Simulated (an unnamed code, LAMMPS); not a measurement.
## How settings change the result for glassy 85GeO2-15Li2O (mol %) (78 atoms)

Aim: see how far forces, energy, pressure and gap of glassy 85GeO2-15Li2O (mol %) (78 atoms) move when the settings change, and what each change costs. A setting counts as converged where the r.m.s. difference of forces stays under 1 % of the r.m.s. force.

Program: the unnamed code. Level of theory: Kohn-Sham DFT, PBE, PAW (set soft_2), plane waves. Results are calculated unless marked as measured.

**1. The starting structure**

The cell holds 78 atoms: 22 Ge, 8 Li and 48 O. Its edges and angles: a = 10.395 Å, b = 10.395 Å, c = 10.395 Å, α = 90.0°, β = 90.0°, γ = 90.0°. 78 atoms (22 Ge, 8 Li, 48 O) placed at random at 3.6 g/cm³, melted at 4000 K for 10 ps at fixed volume with the Morse and Coulomb pair potential with partial charges (Pedone, Malavasi, Menziani, Cormack and Segre, J. Phys. Chem. B 110, 11780 (2006)). Quenched from 4000 K to 300 K at 30 K/ps and fixed volume, held 10 ps at zero pressure.

What the set-up can't give: The quench rate of 30 K/ps is many orders above laboratory rates, so the cell is likely richer in defects and strain than a real sample. The starting topology of bonds comes from the classical model, and needn't be the one that DFT or experiment would give. Only the Γ point is sampled in the main run, in a cell whose shortest periodic width is 10 Å.

**2. How the cell was made**

A classical potential makes the cell.

This step: classical MD, Morse and Coulomb pair potential with partial charges (Pedone, Malavasi, Menziani, Cormack and Segre, J. Phys. Chem. B 110, 11780 (2006)) (LAMMPS 22 Jul 2025 - Update 4).

File in.lmp:

```
# melt-quench of Ge22Li8O48
units metal
atom_style charge
boundary p p p
region box block 0 10.3772 0 10.3772 0 10.3772
create_box 3 box
mass 1 72.6300   # Ge
mass 2 6.9400   # Li
mass 3 15.9990   # O
create_atoms 1 random 22 619084 NULL overlap 1.5 maxtry 2000
create_atoms 2 random 8 619091 NULL overlap 1.5 maxtry 2000
create_atoms 3 random 48 619098 NULL overlap 1.5 maxtry 2000
pair_style hybrid/overlay pedone 5.5 coul/long 8.0
pair_coeff * * coul/long
pair_coeff 1 3 pedone 0.158118 2.294230 2.261313 5   # Ge-O
pair_coeff 2 3 pedone 0.001114 3.429506 2.681360 1   # Li-O
pair_coeff 3 3 pedone 0.042395 1.379316 3.618701 22   # O-O
set type 1 charge 2.4
set type 2 charge 0.6
set type 3 charge -1.2
kspace_style pppm 1.0e-4
neigh_modify delay 0 every 1 check yes
thermo_style custom step time temp pe press density
thermo_modify norm yes
timestep 0.002
thermo 100
min_style cg
minimize 1e-4 1e-4 200 2000
reset_timestep 0
velocity all create 4000 619085 mom yes dist gaussian
fix lim all nve/limit 0.05
fix lan all langevin 4000 4000 0.2 619086 zero yes
thermo 500
run 1000 post no
# [... 7 lines left out ...]
fix md all nvt temp 4000 300 0.2
run 61667 post no
unfix md
thermo 1666
fix md all npt temp 300 300 0.2 iso 0 0 2
run 5000 post no
unfix md
write_dump all custom glass.dump id type xs ys zs modify sort id
```

On the command line:

```console
$ lmp -in in.lmp -log none -nocite
```

Numbers of over 12 decimals in the logs are rounded to 6 here.

Output:

```text
LAMMPS (22 Jul 2025 - Update 4)
Created orthogonal box = (0 0 0) to (10.3772 10.3772 10.3772)
Created 22 atoms
Created 8 atoms
Created 48 atoms
PPPM initialization ...
  G vector (1/distance) = 0.38690341
  grid = 12 12 12
  estimated relative force accuracy = 4.6469425e-05
   Step          Time           Temp          PotEng         Press         Density
         0   0              0             -1.3377061      557977.8       3.5980139
        71   0.142          0             -14.515052     -27678.735      3.5980139
Minimization stats:
  Stopping criterion = energy tolerance
  Energy initial, next-to-last, final =
     -1.33770607513462  -14.5137174923323  -14.5150521435534
  Force two-norm initial, final = 276.18174 2.2637545
  Iterations, force evaluations = 71 86
   Step          Time           Temp          PotEng         Press         Density
[... 7 lines left out ...]
      2499   4.998          3884.4742     -14.002445      25883.371      3.5980139
      3332   6.664          3568.52       -13.982502     -13708.88       3.5980139
      4165   8.33           4088.9514     -14.037442      19218.122      3.5980139
      4998   9.996          3825.3905     -14.016414     -9588.1421      3.5980139
      5831   11.662         3422.8875     -13.945952      12205.05       3.5980139
[... 1 line left out ...]
   Step          Time           Temp          PotEng         Press         Density
[... 12 lines left out ...]
   Step          Time           Temp          PotEng         Press         Density
[... 1 line left out ...]
     68306   136.612        290.35652     -14.610873      8395.5428      3.6399111
     69972   139.944        277.69002     -14.61811      -2770.3107      3.6566785
     71638   143.276        296.06025     -14.6058       -10348.513      3.592654
     72667   145.334        313.1131      -14.612305     -9751.2382      3.5800451
```

**3. Plane-wave single point**

The first run fixes the reference, at a cutoff of 420 eV.

File input.yaml:

```yaml
crystal:
  lattice:
    - [10.39453, 0.0, 0.0]
    - [0.0, 10.39453, 0.0]
    - [0.0, 0.0, 10.39453]
  atoms:
    - { symbol: Ge, position: [0.93634, 0.91866, 0.20429] }
    - { symbol: Ge, position: [0.35418, 0.19466, 0.92914] }
    - { symbol: Ge, position: [0.93876, 0.38504, 0.16942] }
    - { symbol: Ge, position: [0.61932, 0.2353, 0.61099] }
    - { symbol: Ge, position: [0.45505, 0.15485, 0.36107] }
    - { symbol: Ge, position: [0.19025, 0.12889, 0.19765] }
    - { symbol: Ge, position: [0.49201, 0.83949, 0.44744] }
    - { symbol: Ge, position: [0.12899, 0.33001, 0.44777] }
    - { symbol: Ge, position: [0.541, 0.82256, 0.1231] }
    - { symbol: Ge, position: [0.63599, 0.02676, 0.88194] }
    - { symbol: Ge, position: [0.37734, 0.47056, 0.33762] }
    - { symbol: Ge, position: [0.27922, 0.66817, 0.09864] }
    - { symbol: Ge, position: [0.19324, 0.80088, 0.56956] }
    - { symbol: Ge, position: [0.04514, 0.66722, 0.30911] }
    - { symbol: Ge, position: [0.7673, 0.1633, 0.33972] }
    - { symbol: Ge, position: [0.90698, 0.44717, 0.66772] }
    - { symbol: Ge, position: [0.85929, 0.81068, 0.90765] }
    - { symbol: Ge, position: [0.10899, 0.64618, 0.82366] }
    - { symbol: Ge, position: [0.70273, 0.56165, 0.02902] }
    - { symbol: Ge, position: [0.50179, 0.45174, 0.81768] }
    - { symbol: Ge, position: [0.15598, 0.1037, 0.6897] }
    - { symbol: Ge, position: [0.90931, 0.21308, 0.89334] }
    - { symbol: Li, position: [0.66046, 0.15125, 0.09299] }
    - { symbol: Li, position: [0.36973, 0.60879, 0.60011] }
    - { symbol: Li, position: [0.78427, 0.70321, 0.51059] }
    - { symbol: Li, position: [0.59515, 0.73443, 0.72062] }
    - { symbol: Li, position: [0.42116, 0.75555, 0.84024] }
    - { symbol: Li, position: [0.65426, 0.92289, 0.65603] }
    - { symbol: Li, position: [0.61569, 0.53652, 0.57795] }
    - { symbol: Li, position: [0.43925, 0.03793, 0.67629] }
    - { symbol: O, position: [0.49407, 0.82963, 0.28262] }
    - { symbol: O, position: [0.48846, 0.23156, 0.51443] }
    - { symbol: O, position: [0.14828, 0.9545, 0.62235] }
    - { symbol: O, position: [0.77612, 0.13567, 0.94627] }
    - { symbol: O, position: [0.23584, 0.44754, 0.4304] }
    - { symbol: O, position: [0.39669, 0.76948, 0.04017] }
    - { symbol: O, position: [0.09859, 0.72826, 0.45072] }
    - { symbol: O, position: [0.5047, 0.1315, 0.95757] }
    - { symbol: O, position: [0.46766, 0.59971, 0.75146] }
    - { symbol: O, position: [0.48404, 4.0e-05, 0.46225] }
    - { symbol: O, position: [0.83166, 0.48553, 0.09563] }
    - { symbol: O, position: [0.59788, 0.46444, 0.9482] }
    - { symbol: O, position: [0.84751, 0.28613, 0.26727] }
    - { symbol: O, position: [0.85164, 0.31938, 0.77216] }
    - { symbol: O, position: [0.01089, 0.77428, 0.84989] }
    - { symbol: O, position: [0.6288, 0.67395, 0.11826] }
    - { symbol: O, position: [0.34021, 0.55, 0.19196] }
    - { symbol: O, position: [0.34626, 0.79158, 0.51378] }
    - { symbol: O, position: [0.00543, 0.38816, 0.54371] }
    - { symbol: O, position: [0.6181, 0.11335, 0.72681] }
    - { symbol: O, position: [0.2024, 0.6198, 0.95597] }
    - { symbol: O, position: [0.2894, 0.12039, 0.78714] }
    - { symbol: O, position: [0.90116, 0.88304, 0.05188] }
    - { symbol: O, position: [0.77072, 0.90964, 0.81281] }
    - { symbol: O, position: [0.73877, 0.21218, 0.49784] }
    - { symbol: O, position: [0.77568, 0.6703, 0.92092] }
    - { symbol: O, position: [0.02155, 0.50739, 0.25823] }
    - { symbol: O, position: [0.1105, 0.25868, 0.29007] }
    - { symbol: O, position: [0.62259, 0.79292, 0.53502] }
    - { symbol: O, position: [0.91333, 0.77044, 0.27584] }
    - { symbol: O, position: [0.80148, 0.55448, 0.61418] }
    - { symbol: O, position: [0.24836, 0.18123, 0.05803] }
    - { symbol: O, position: [0.42329, 0.3158, 0.296] }
    - { symbol: O, position: [0.485, 0.54277, 0.4413] }
    - { symbol: O, position: [0.58369, 0.37599, 0.69563] }
    - { symbol: O, position: [0.03551, 0.14911, 0.79836] }
    - { symbol: O, position: [0.01145, 0.52179, 0.77477] }
    - { symbol: O, position: [0.51549, 0.90883, 0.79938] }
    - { symbol: O, position: [0.31328, 0.09589, 0.30304] }
    - { symbol: O, position: [0.14613, 0.72257, 0.18441] }
    - { symbol: O, position: [0.62534, 0.93218, 0.0336] }
    - { symbol: O, position: [0.19914, 0.6935, 0.69655] }
    - { symbol: O, position: [0.6131, 0.14527, 0.27961] }
    - { symbol: O, position: [0.08778, 0.99936, 0.20232] }
    - { symbol: O, position: [0.84821, 0.02454, 0.30662] }
    - { symbol: O, position: [0.97207, 0.28798, 0.02925] }
    - { symbol: O, position: [0.16917, 0.20498, 0.56075] }
    - { symbol: O, position: [0.38273, 0.34848, 0.87606] }
kpoints:
  mp_grid: { grid: [1, 1, 1] }
hamiltonian:
  xc: pbe
scf:
  occupations: { method: fixed }
output:
  forces: true
  stress: true
  populations: intrinsic
  dos:
    method: { smearing: { sigma: 0.1 } }
    de: 0.1
    projected: { site_lists: { Ge: [Ge], Li: [Li], O: [O] } }
  eigenvalues: true
  write_density: true
  write_potential: true
  volumetric_format: npy
  elf: true
```

On the command line:

```console
$ dft run input.yaml --threads 4 --pin off --max-ram 8192MiB --backend cpu --events-out ev --progress --plain --runs-dir out
```

Output:

```text
Engine: dft, aarch64-unknown-linux-gnu
Pseudopotentials: kind: paw
Pseudopotential: Ge, paw, valence charge 14, recommended cutoff 420 eV (normal), Ge.paw
Pseudopotential: Li, paw, valence charge 3, recommended cutoff 420 eV (normal), Li.paw
Pseudopotential: O, paw, valence charge 6, recommended cutoff 420 eV (normal), O.paw
[... 5 lines on functional and potentials left out ...]
Crystal: 78 atoms, lattice volume = 1123.090 Å³
Basis set: ecut = 420 eV, 21975 PW (Γ), exchange–correlation on 144×144×144 points (8 copies of the dense FFT grid, shifted against one another)
Bands: 388, of which v1, the nominal top of the filled ones, is band 310 counted from 1 (309 counted from 0)
Symmetry: 1 space group operations
Space group: P1 (ITA 1), of the structure as read, at distance tolerance 1.0e-4 Å
k-points: 1
[... 7 lines on functional and potentials left out ...]
Initial density: superposition of atomic densities (neutral atoms: chi_scale 0, normalization atom), corrected by the library's trained network
Initial wavefunctions: pseudopotential atomic-orbital guess
Functional: x = pbe(κ = 0.804, μ = 0.219515), c = pbe(β = 0.066725)
SCF iter   1: F=—  HF=-123362.049362 eV  |F-HF|=—  |Δ(HF+E_count)|=         —  Δρ=2.74e-3  dr2=1.03e-1  ethr=1.77e-3  ⟨swp⟩=5.0  Hψ=1383  notcnv=0  defer=76
preconditioner: auto → Resta (q_TF=auto, 2.471 Å⁻¹)  ε∞=2.7  [insulator: Δε(μ)=1.642 eV  Ē_g=20.776 eV  n_scr=256 (ndim 8)  ℏωp=27.2 eV  f_vac=0.245  ε∞_Penn≈2.7]
SCF iter   2: F=—  HF=-123362.038016 eV  |F-HF|=—  |Δ(HF+E_count)|=   1.13e-2  Δρ=1.43e-3  dr2=1.99e-2  ethr=1.66e-5  ⟨swp⟩=2.0  Hψ=554  notcnv=0  defer=76
SCF iter   3: F=—  HF=-123362.038306 eV  |F-HF|=—  |Δ(HF+E_count)|=   2.89e-4  Δρ=5.99e-4  dr2=5.00e-3  ethr=3.21e-6  ⟨swp⟩=3.0  Hψ=477  notcnv=0  defer=76
SCF iter   4: F=—  HF=-123362.038000 eV  |F-HF|=—  |Δ(HF+E_count)|=   3.06e-4  Δρ=1.84e-4  dr2=4.14e-4  ethr=8.07e-7  ⟨swp⟩=2.0  Hψ=476  notcnv=0  defer=76
SCF iter   5: F=—  HF=-123362.038077 eV  |F-HF|=—  |Δ(HF+E_count)|=   7.76e-5  Δρ=1.27e-4  dr2=1.59e-4  ethr=6.67e-8  ⟨swp⟩=2.0  Hψ=609  notcnv=0  defer=76
SCF iter   6: F=—  HF=-123362.038064 eV  |F-HF|=—  |Δ(HF+E_count)|=   1.35e-5  Δρ=2.91e-5  dr2=9.88e-6  ethr=2.57e-8  ⟨swp⟩=2.0  Hψ=481  notcnv=0  defer=73
SCF iter   7: F=—  HF=-123362.039141 eV  |F-HF|=—  |Δ(HF+E_count)|=   1.08e-3  Δρ=1.66e-5  dr2=2.79e-6  ethr=1.59e-9  ⟨swp⟩=2.0  Hψ=697  notcnv=0  defer=73
SCF iter   8: F=—  HF=-123362.039141 eV  |F-HF|=—  |Δ(HF+E_count)|=   6.53e-7  Δρ=5.45e-6  dr2=3.24e-7  ethr=4.51e-10  ⟨swp⟩=2.0  Hψ=609  notcnv=0  defer=73
SCF iter   9: F=-123362.039141 eV  HF=-123362.039141 eV  |F-HF|=4.98e-9  |Δ(HF+E_count)|=   1.44e-7  Δρ=2.36e-6  dr2=6.18e-8  ethr=1.61e-11  ⟨swp⟩=16.0  Hψ=2931  notcnv=0
SCF 1 converged in 9 iterations: F = -123362.039141 eV  dr2 = 6.18e-8
  greatest PAW one-centre occupation: 1.000 electrons in one spin orbital (limit 2), on the Li atom at site 27 (counted from 0), in its partial waves of l = 0
SCF converged after 9 iterations
Free energy (F): -123362.039141 eV
Harris-Foulkes:  -123362.039141 eV  (|F-HF|=4.98e-9)
Internal energy: -123362.039141 eV  (E = F + TS)
E sigma→0 (E₀):  -123362.039141 eV
Fermi energy:    3.822909 eV
--- Per-component energies (eV) ---
  E_band       = -6478.580963
  E_kinetic    = 11082.346372
  E_local      = -93433.568802  (includes V_loc(G=0)·N_el)
  E_nonlocal   = 11438.370631
  E_hartree    = 39712.217549
  E_xc         = -5253.771686
  E_vxc        = -6010.531424  (∫ρ·V_xc dr)
  E_paw        = -52373.835148  (= ΣΔE_a)
  E_vpaw       = -8979.758606  (= ΣTr[D̂ρ^β])
  E_aug_tail   = 0.127573  (compensation charges beyond the density's cutoff)
  E_ewald      = -34533.925631
  E_smearing   = -0.000000  (= −TS)
  E_closure    = 0.000000  (closes the sum)
  Σ components = -123362.039141   (vs F -123362.039141, Δ=0.00e0)
--- Forces (eV/Å), atoms counted from 1 ---
  atom   1  Ge     0.93468308     2.05683500     0.92053144
  atom   2  Ge     0.46380004    -0.73531347    -0.78457875
  atom   3  Ge     0.25849889    -0.99561361    -0.24548764
  atom   4  Ge     0.08755648    -0.61391954     1.03355328
  atom   5  Ge     2.21857969     1.30722586     1.65796421
  atom   6  Ge    -1.07618989     0.80203428     3.04125829
  atom   7  Ge     0.61235227    -0.16004962    -1.07073208
  atom   8  Ge    -1.50132767    -2.81895865     0.96676474
  atom   9  Ge     0.28377439    -1.89901567    -0.39715882
  atom  10  Ge    -1.53061467    -1.55243394    -1.37503088
  atom  11  Ge     1.71990196    -0.85844441     0.40516891
  atom  12  Ge    -1.53643802    -0.18389562     0.30773063
  atom  13  Ge    -1.36213958     1.28040296    -0.19356529
  atom  14  Ge     0.26808151    -0.27846154    -2.95542763
[...]
atom  77  O      0.77387539     0.26985255    -1.19765233
  atom  78  O     -1.14750355     1.56127493    -0.26819533
  max |Σ_I F_I| component: 1.40e-4 eV/Å
--- Stress (GPa, compression-positive) ---
        6.550079      -0.583260       0.598838
       -0.583259       5.207862      -0.922698
        0.598837      -0.922697       4.003593
  P = ⅓ Tr σ = 5.2538 GPa (52.538 kbar)
--- Band table (eV) ---
  k-point 0: bands = ["-40.9617", "-40.7794", "-40.3905", "-40.2424", [... 372 levels ...], "13.1004", "13.1904", "13.2055", "13.2228", "13.3573", "13.4148", "13.4855", "13.5831", "13.6010", "13.6397", "13.7233", "13.7352"]
--- intrinsic populations: 78 sites ---
  site symbol       q [e]
     0     Ge     12.3836
     1     Ge     12.3762
     2     Ge     12.3960
[...]
77      O      6.8216
  spilling = -0.000000 (of n_electrons = 620.000000)
```

It took 20 s on 4 threads of Arm Neoverse V1, shared host; peak memory 1.5 GiB; 74 s of CPU time.

The column dr2 measures how far the density is from self-consistency, as an energy; F and HF (Harris–Foulkes) agree once it is small.

Numbers from this run:

| Quantity | Value |
| --- | --- |
| free energy | -123362.0391 eV |
| free energy per atom | -1581.5646 eV/atom |
| SCF cycles | 9 |
| pressure | 5.254 GPa |
| r.m.s. force component | 1.105 eV/Å |
| longest force | 3.337 eV/Å |
| Fermi energy | 3.823 eV |
| gap (highest filled to lowest empty level) | 1.46 eV |

The r.m.s. force component of 1.1 eV/Å and the pressure of 5.3 GPa set the scale for the differences below.

(Continued in part 2 of 5.)

[Logs are printed without paths, hosts, clocks, repeated set-up lines and the standing remarks that a program may print on its own settings, such as how far it seeks lower states.]

[Hosts, paths, dates, database ids (printed as entryN), source tags and the programs' standing remarks are cut or masked in the printed files.]
